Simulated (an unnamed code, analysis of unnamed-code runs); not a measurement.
# Li3VO4 (Pmn2_1): V_O (site 2), q = +1, part 2 of 2

Wanted: the geometry of V_O (site 2) at charge +1 in Li3VO4 (Pmn2_1), and the states that it brings. We take a cell of 64 host atoms with 1 O taken out.

unnamed code; plane-wave PAW DFT, LDA; relaxation and single points of a defect supercell at fixed charge in a uniform background.

So far: Set-up; Relaxing the atoms, LDA.

### 3. Single point

Level of this step: plane-wave PAW DFT, LDA; single point of a charged defect supercell on the structure relaxed with LDA (unnamed code).

This run also reports how far each state near the gap is spread, and the spin density at the nuclei.

qp1_M1.point/input.yaml

```yaml
crystal:
  checkpoint: "../qp1_M1.relax_smeared.run"
  host: checkpoint
total_charge: 1
basis:
  ecutwfc: 420
  xc_grid: 2
hamiltonian:
  xc: lda
kpoints:
  mp_grid: { grid: [1, 1, 1] }
magnetization:
  spin_polarized: true
  initial_magnetization: 1
  spin_locking: { lock_magnetization: hard }
scf:
  occupations: { method: fermi_dirac, width: 0.01 }
  max_iter: 60
output:
  forces: true
  eigenvalues: true
  charged_corrections:
    epsilon: [3.25, 3.13, 3.33]
    static_epsilon: [6.65, 6.29, 7.7]
    defect_position: [0.372657, 0.555013, 0.317644]
  eigenstates: { localisation: true }
  populations: true
  efg: {}
  band_densities: [{ bands: [v1, v1] }, { bands: [c1, c1] }]
  write_density: true
  write_potential: true
  volumetric_format: npy
checkpoint:
  write: "../qp1_M1.point.run"
  compress: false
  write_wavefunctions: false
  write_every: 100000
```

Run with:

```bash
$ dft run input.yaml --threads 4 --pin off --max-ram 7536MiB --backend cpu --events-out ev --progress --plain --runs-dir out
```

Numbers of over 12 decimals in the logs are rounded to 6 here.

The program printed:

```text
[...]
crystal.checkpoint: the structure is that of <dir>, a `relax` run, at its step 7: its result, under lda at a charge of 1 e; 63 atoms read, 1 with a starting moment; this run starts in the magnetic order that was found there; [...]
[...]
Crystal: 63 atoms, lattice volume = 635.003 Å³
Basis set: ecut = 420 eV, 12421 PW (Γ), exchange–correlation on 128×128×128 points (8 copies of the dense FFT grid, shifted against one another)
Bands: 244, of which v1, the nominal top of the filled ones, is band 181 counted from 1 (180 counted from 0)
Symmetry: 1 space group operations
[...]
k-points: 1
[...]
Starting moments: Σ|m| = 1 μB on 1 of 63 sites
[...]
SCF iter   1: F=—  HF=-45025.701261 eV  |F-HF|=—  |Δ(HF+E_count)|=         —  Δρ=4.82e-2 (↑4.82e-2 ↓4.73e-2)  dr2=7.54e1  dr2_m=1.69e-1  M=1.000 μB ∫|m|=1.095 μB  β_m=0.30  ethr=3.10e-3  ⟨swp⟩=5.0  Hψ=1588  notcnv=0  defer=34
[...]
SCF iter  17: F=-45013.662645 eV  HF=-45013.662645 eV  |F-HF|=2.62e-8  |Δ(HF+E_count)|=   1.53e-8  Δρ=1.41e-6 (↑1.33e-6 ↓1.41e-6)  dr2=5.88e-8  dr2_m=1.80e-10  M=1.000 μB ∫|m|=1.177 μB  ethr=2.77e-11  ⟨swp⟩=11.5  Hψ=3405  notcnv=0
SCF 1 converged in 17 iterations: F = -45013.662645 eV  dr2 = 5.88e-8
[...]
SCF converged after 17 iterations
[...]
Magnetization: 1.0000 μB (181.0000 up, 180.0000 down)
Absolute magnetization: 1.1777 μB (∫|ρ↑−ρ↓|, with the PAW one-centre terms)
[...]
Per-site moments (μB) at R_I (Å): [(5.030652226119201e-5, 0.785067), (-7.937245608186696e-5, 0.784274), (-9.405446754343267e-5, 0.784700), [... 60 left out ...]
Free energy (F): -45013.662645 eV
[...]
Internal energy: -45013.662645 eV  (E = F + TS)
E sigma→0 (E₀):  -45013.662645 eV
Fermi energy:    5.635302 (↑ 5.881062, ↓ 4.650376) eV
[...]
--- Forces (eV/Å), atoms counted from 1 ---
  atom   1  Li     0.00039314    -0.00038144     0.00043764
  atom   2  Li    -0.00001404     0.00100659     0.00076350
  [... 2 atoms left out ...]
  atom   5  Li     0.00042600    -0.00086214    -0.00020810
  [... 4 atoms left out ...]
  atom  10  Li    -0.00016471    -0.00054119    -0.00063932
  [... 6 atoms left out ...]
  atom  17  Li    -0.00007350    -0.00016926     0.00522565
  [... 2 atoms left out ...]
  atom  20  Li     0.00003615     0.00293027     0.00139626
  [... 9 atoms left out ...]
  atom  30  V     -0.00060073     0.00182153    -0.00363901
  [... 6 atoms left out ...]
  atom  37  O     -0.00097567    -0.00019956     0.00023930
  [... 7 atoms left out ...]
  atom  45  O     -0.00030524    -0.00179803     0.00135876
  [... 4 atoms left out ...]
  atom  50  O      0.00056793    -0.00197643     0.00153386
  [... 10 atoms left out ...]
  atom  61  O      0.00006775    -0.00115200    -0.00273837
  atom  62  O      0.00001147     0.00174173     0.00495950
  [... 1 atom left out ...]
  max |Σ_I F_I| component: 5.52e-5 eV/Å
--- PAW observables at the nuclei: V_zz in 10²¹ V/m², potentials from the cell's mean, atoms counted from 1 ---
  [... 8 lines on atoms farther from the defect left out ...]
  atom   5  Li V_zz =    +0.365016   η = 0.1661   by run symmetry: allowed
            electrostatic potential = -167.150674 V   contact ρ = 91.517231 e/Å³   contact ρ_s (e/Å³): all electrons +0.008137, valence +0.007885
  [... 8 lines on atoms farther from the defect left out ...]
  atom  10  Li V_zz =    +0.364897   η = 0.1665   by run symmetry: allowed
[...]
atom  17  Li V_zz =    -0.101517   η = 0.7749   by run symmetry: allowed
[...]
atom  20  Li V_zz =    +0.271293   η = 0.6044   by run symmetry: allowed
[...]
atom  30  V  V_zz =   +12.453075   η = 0.1937   by run symmetry: allowed
[...]
atom  37  O  V_zz =    +1.445284   η = 0.4245   by run symmetry: allowed
[...]
atom  45  O  V_zz =    +3.768982   η = 0.3398   by run symmetry: allowed
[...]
atom  50  O  V_zz =    +3.769179   η = 0.3396   by run symmetry: allowed
[...]
atom  61  O  V_zz =    +1.888801   η = 0.5588   by run symmetry: allowed
[...]
atom  62  O  V_zz =    +3.954548   η = 0.4795   by run symmetry: allowed
[...]
F Makov-Payne    = n/a  (the rows are of the electrons' constant alone; dft place-levels tells what screens the charge)
[...]
--- Band table (eV) ---
[...]
--- Löwdin populations: 63 sites ---
  site symbol       q [e]    m [muB]
     0     Li      2.2649     0.0002
     1     Li      2.2664     0.0015
  [... 2 atoms left out ...]
     4     Li      2.2555     0.0216
  [... 4 atoms left out ...]
     9     Li      2.2555     0.0216
  [... 6 atoms left out ...]
    16     Li      2.2699     0.0053
  [... 2 atoms left out ...]
    19     Li      2.2537     0.0120
  [... 9 atoms left out ...]
    29      V     11.8598     0.9026
  [... 6 atoms left out ...]
    36      O      6.8148     0.0049
  [... 7 atoms left out ...]
    44      O      6.7524    -0.0159
  [... 4 atoms left out ...]
    49      O      6.7524    -0.0160
  [... 10 atoms left out ...]
    60      O      6.7924     0.0056
    61      O      6.7453    -0.0238
  [... 1 atom left out ...]
  spilling = 0.006344 (of n_electrons = 361.000000)
--- Band densities, each state counted as filled ---
  window                                       electrons  max residual (eV)  cut levels
  bands: [v1, v1]                    1.000000 + 1.000000             1.2e-5           0
  bands: [c1, c1]                    1.000000 + 1.000000             1.0e-5           0
```

Run time: 12 s. Hardware: 4 threads of Intel Xeon 6975P-C (Granite Rapids), shared host; peak memory 1.3 GiB; 45 s of CPU time.

From eigenstates.tsv, first k-point; energies on the run's zero. The participation number counts the atoms that a state is spread over, of 63; bands count from 0.

| spin | band | energy (eV) | occupation | participation | largest share on | share |
| --- | --- | --- | --- | --- | --- | --- |
| down | 174 | 2.999 | 1.00 | 20.3 | O42 | 0.09 |
| down | 175 | 3.031 | 1.00 | 23.6 | O53 | 0.10 |
| down | 176 | 3.034 | 1.00 | 26.9 | O42 | 0.06 |
| down | 177 | 3.104 | 1.00 | 18.9 | O49 | 0.11 |
| down | 178 | 3.134 | 1.00 | 18.6 | O53 | 0.13 |
| down | 179 | 3.142 | 1.00 | 24.1 | O46 | 0.09 |
| down | 180 | 6.155 | 0.00 | 2.3 | V30 | 0.65 |
| down | 181 | 7.032 | 0.00 | 1.9 | V30 | 0.71 |
| down | 182 | 7.080 | 0.00 | 2.1 | V30 | 0.68 |
| down | 183 | 7.309 | 0.00 | 4.6 | V31 | 0.43 |
| down | 184 | 7.312 | 0.00 | 4.6 | V31 | 0.44 |
| up | 175 | 3.031 | 1.00 | 23.8 | O53 | 0.10 |
| up | 176 | 3.031 | 1.00 | 26.6 | O42 | 0.07 |
| up | 177 | 3.103 | 1.00 | 18.8 | O49 | 0.11 |
| up | 178 | 3.132 | 1.00 | 18.5 | O53 | 0.13 |
| up | 179 | 3.141 | 1.00 | 24.1 | O46 | 0.09 |
| up | 180 | 5.116 | 1.00 | 2.1 | V30 | 0.68 |
| up | 181 | 6.647 | 0.00 | 2.0 | V30 | 0.69 |
| up | 182 | 6.700 | 0.00 | 2.0 | V30 | 0.68 |
| up | 183 | 7.303 | 0.00 | 5.7 | V31 | 0.36 |
| up | 184 | 7.308 | 0.00 | 4.6 | V31 | 0.44 |
| up | 185 | 7.350 | 0.00 | 11.3 | V31 | 0.22 |

Under LDA at the zone centre alone, the highest filled state is spin up, spread over 2 of 63 atoms, and the lowest empty one, 1.04 eV above it, is spin down, spread over 2 of 63 atoms.

Valence electrons by atom (Löwdin), nearest atoms first, with the excess over far atoms of the same element, which can also hold differences between inequivalent host sites (the log counts sites from 0):

| atom | distance from the centre (Å) | electrons | excess |
| --- | --- | --- | --- |
| V30 | 1.89 | 11.860 | 0.162 |
| Li5 | 2.22 | 2.255 | -0.009 |
| Li10 | 2.23 | 2.255 | -0.009 |
| Li20 | 2.49 | 2.254 | -0.010 |
| O62 | 2.75 | 6.745 | -0.049 |
| O45 | 2.84 | 6.752 | -0.042 |
| O50 | 2.85 | 6.752 | -0.042 |
| Li17 | 2.99 | 2.270 | 0.006 |

The largest moments in the atoms' spheres: V30 0.43, O62 -0.03, O50 -0.02, O45 -0.02, O61 0.01, O37 0.00 μB.

Contact couplings A = (2/3) μ0 ge μB gN μN ρs / (2S h), for each element's most abundant magnetic isotope:

| atom | isotope | distance from the centre (Å) | contact spin density (e/Å³) | A (MHz) |
| --- | --- | --- | --- | --- |
| V30 | 51V | 1.89 | 6.30 | 1099.6 |
| O61 | 17O | 3.06 | 0.0907 | -8.1 |
| V31 | 51V | 4.58 | 0.0436 | 7.6 |
| O41 | 17O | 3.09 | 0.0395 | -3.6 |
| O33 | 17O | 3.08 | 0.0395 | -3.5 |
| O37 | 17O | 3.08 | 0.0361 | -3.2 |
| O38 | 17O | 3.10 | 0.0361 | -3.2 |
| O55 | 17O | 5.33 | 0.0245 | -2.2 |
| Li10 | 7Li | 2.23 | 0.00816 | 2.1 |
| Li5 | 7Li | 2.22 | 0.00814 | 2.1 |

Spin density in the bc plane at fractional x = 0.373, through the centre, with atoms of Li and O within 0.45 Å of it.

Ten even steps from '0' (-0.01 × 1e-2 e/Å³) to '9' (4.48 × 1e-2 e/Å³), each cell a mean:
```
000000000000000000000000000
000000000000000000000000000
000000000000000000000000000
000000000000000000000000000
000000000000000000000000000
000000000000000000000000000
000000000000000000000000000
000000000000000000000000000
000000000000000000000000000
000000000000000000000000000
000000000000000000000210000
000000000000000000000100000
000000000000000111000000000
000000000000011222100000000
000000000000113343210000000
000000000001134676421000000
000000000001246998521000000
000000000001247997420000000
000000000001235664210000000
000000000000123332000000000
000000000000011110000000000
000000001200000000000000000
000000000100000000000000000
000000000000000000000000000
```
Columns run along b (9.5 Å), rows up along c (9.5 Å). Atoms in or near the plane, at fractional coordinates: Li at (0.13, 0.46), Li at (0.63, 0.95), Li at (0.35, 0.29), Li at (0.88, 0.79), Li at (0.13, 0.04), Li at (0.64, 0.57), Li at (0.38, 0.71), Li at (0.89, 0.21), O at (0.33, 0.09), O at (0.82, 0.58), O at (0.06, 0.82).

Electrostatic potential energy in the bc plane at fractional x = 0.373, through the centre, with atoms of Li and O within 0.45 Å of it. With pseudopotentials it is smooth inside the atoms' cores, unlike the true potential.

Values in eV, 13 rows by 16 columns, each cell a mean:
```
  6  -2   3   9   9   8   8   9   8  -2 -19  -3   8  10   9   9
 -6 -13   6  10  10   9   9   8   8   7   4   8   9   7   7   8
-22 -22   4   9   9   6  -1   3   8  10  10   9   6 -10  -8   4
  5   5   8   9   8  -2 -20  -4   8   9   9   9   6  -5  -1   8
 10   9   9   9   8   5   2   7   8   6   5   8   2  -3   8  10
  9   8   4   6   8   9   9   9   6 -10  -9   5 -21 -22   6   9
  8  -1 -19  -4   8  10  10   9   6  -2   1   8   0   1   8   9
  8   3  -5   4   9   9   9   8   8   7   8   9  10   9   9   8
  8   9   9   9   6   0   5   8   8   8   8   9   9   9   7   7
  8  10   9   8  -4 -15   1   7   8   8   8   9   9   3 -13  -5
  9  10   9   8   5   3   8   9   9   8   9   9   8   2 -12   0
  9   5   5   8 -12 -18   6  10   9   9   9   8   6   8   8   9
  5 -14  -9   6 -14 -13   7   9   9   5  -5   2   8  10  10   9
```
Columns run along b (9.5 Å; values clipped at the 3rd and 97th percentile), rows up along c (9.5 Å). Atoms in or near the plane, at fractional coordinates: Li at (0.13, 0.46), Li at (0.63, 0.95), Li at (0.35, 0.29), Li at (0.88, 0.79), Li at (0.13, 0.04), Li at (0.64, 0.57), Li at (0.38, 0.71), Li at (0.89, 0.21), O at (0.33, 0.09), O at (0.82, 0.58), O at (0.06, 0.82).

Valence density in the bc plane at fractional x = 0.373, through the centre, with atoms of Li and O within 0.45 Å of it. It is the smooth field of the valence electrons, not physical close to the nuclei.

Values in e/Å³, 13 rows by 16 columns, each cell a mean:
```
0.1 0.4 0.2 0.1 0.2 0.2 0.1 0.2 0.3 0.4 3.0 0.4 0.1 0.0 0.0 0.0
1.7 2.5 0.5 0.1 0.0 0.1 0.1 0.4 0.5 0.2 0.1 0.1 0.1 0.1 0.1 0.2
4.0 4.4 0.6 0.1 0.0 0.1 0.4 0.3 0.2 0.1 0.0 0.1 0.1 1.2 1.0 0.5
0.6 0.5 0.1 0.1 0.1 0.4 3.2 0.5 0.1 0.0 0.0 0.0 0.1 0.7 0.4 0.2
0.1 0.1 0.1 0.2 0.4 0.2 0.2 0.1 0.1 0.1 0.1 0.1 0.8 1.1 0.3 0.1
0.0 0.0 0.1 0.3 0.4 0.1 0.0 0.1 0.1 1.0 0.8 0.5 3.6 3.9 0.5 0.1
0.1 0.3 2.9 0.5 0.1 0.0 0.0 0.0 0.0 0.3 0.2 0.2 0.9 0.8 0.2 0.1
0.4 0.3 0.7 0.1 0.1 0.1 0.0 0.0 0.0 0.0 0.0 0.0 0.1 0.1 0.1 0.4
0.3 0.1 0.1 0.1 0.2 0.2 0.0 0.0 0.0 0.0 0.0 0.0 0.0 0.0 0.1 0.4
0.1 0.0 0.0 0.1 0.4 1.5 0.1 0.0 0.0 0.0 0.0 0.0 0.1 0.1 2.0 0.6
0.1 0.1 0.0 0.1 0.2 0.4 0.1 0.0 0.0 0.0 0.1 0.2 0.3 0.3 1.6 0.3
0.2 0.2 0.1 0.3 2.3 3.1 0.5 0.1 0.0 0.0 0.1 0.4 0.6 0.3 0.1 0.1
0.1 1.7 0.9 0.4 2.4 2.5 0.4 0.1 0.1 0.1 0.7 0.3 0.2 0.1 0.0 0.0
```
Columns run along b (9.5 Å), rows up along c (9.5 Å). Atoms in or near the plane, at fractional coordinates: Li at (0.13, 0.46), Li at (0.63, 0.95), Li at (0.35, 0.29), Li at (0.88, 0.79), Li at (0.13, 0.04), Li at (0.64, 0.57), Li at (0.38, 0.71), Li at (0.89, 0.21), O at (0.33, 0.09), O at (0.82, 0.58), O at (0.06, 0.82).

From the caveats of place-levels on the LDA run of this state at the zone centre alone, each cut to its opening words:

- charge +1 (1 μB): its only k-point is the zone centre, where a defect's energies can be off by tenths of an eV or more
- charge +1 (1 μB): the far atoms show a dipole or second moment of the defect's charge, for which the correction takes or leaves out 0.065 eV: further moments aren't read, and [...]
- charge +1 (1 μB): it set out from the moments of a save, which an earlier run chose
- charge +1 (1 μB): flagged: stability check not made

### 4. Results

```yaml
charge: +1
total_moment: 1.00 μB, locked in the input
energy_gained_in_the_first_finished_relaxation_of_this_state_as_set_up: 3.98 eV, from the randomly displaced start
largest_displacement_from_the_ideal_sites: 0.55 Å
atoms_nearest_to_the_centre: V 1.89, Li 2.22, Li 2.23, Li 2.49, O 2.75, O 2.84, O 2.85 Å
highest_filled_state_at_the_first_k_point: spin up, spread over 2 of 63 atoms
lowest_empty_state_at_the_first_k_point: 1.04 eV above it, spin down, spread over 2 of 63 atoms
largest_contact_hyperfine_coupling: 1100 MHz (51V, V30)
```

In words: At charge +1 the cell relaxes by 3.98 eV from its start (a figure that depends in part on that start) in its first finished relaxation; after the last one (LDA) atoms stand up to 0.55 Å from the ideal sites; at the first k-point the highest filled state is spread over 2 of 63 atoms and the lowest empty one lies 1.04 eV above it. place-levels (LDA) holds charge +1 at 1 μB. The energy fell by 3.976 eV from the randomly displaced start; against the sites as typed, Li20 ends farthest off, by 0.55 Å, once the mean shift is taken out. Against a neutral run at the same places, place-levels reads the difference in charge as narrow (0.94 Å where it is widest against the cell, wide from 1.24 Å); the carrier so read can be that of either run. What this leaves open: sampling at the zone centre alone can move energies of charged and open-shell states by tenths of an eV or more in cells of this size; LDA makes the gap too small and tends to spread out bound carriers.

[Logs are printed without paths, hosts, clocks, repeated set-up lines and the standing remarks that a program may print on its own settings, such as how far it seeks lower states.]

[Hosts, paths, dates, database ids (printed as entryN), source tags and the programs' standing remarks are cut or masked in the printed files.]

[A defect's name tells the site on which it was built; relaxed atoms can leave that site.]

[For some hosts the program warned that the k-mesh of the response run may be too coarse for force constants and the static dielectric constant; such warnings are not shown here.]
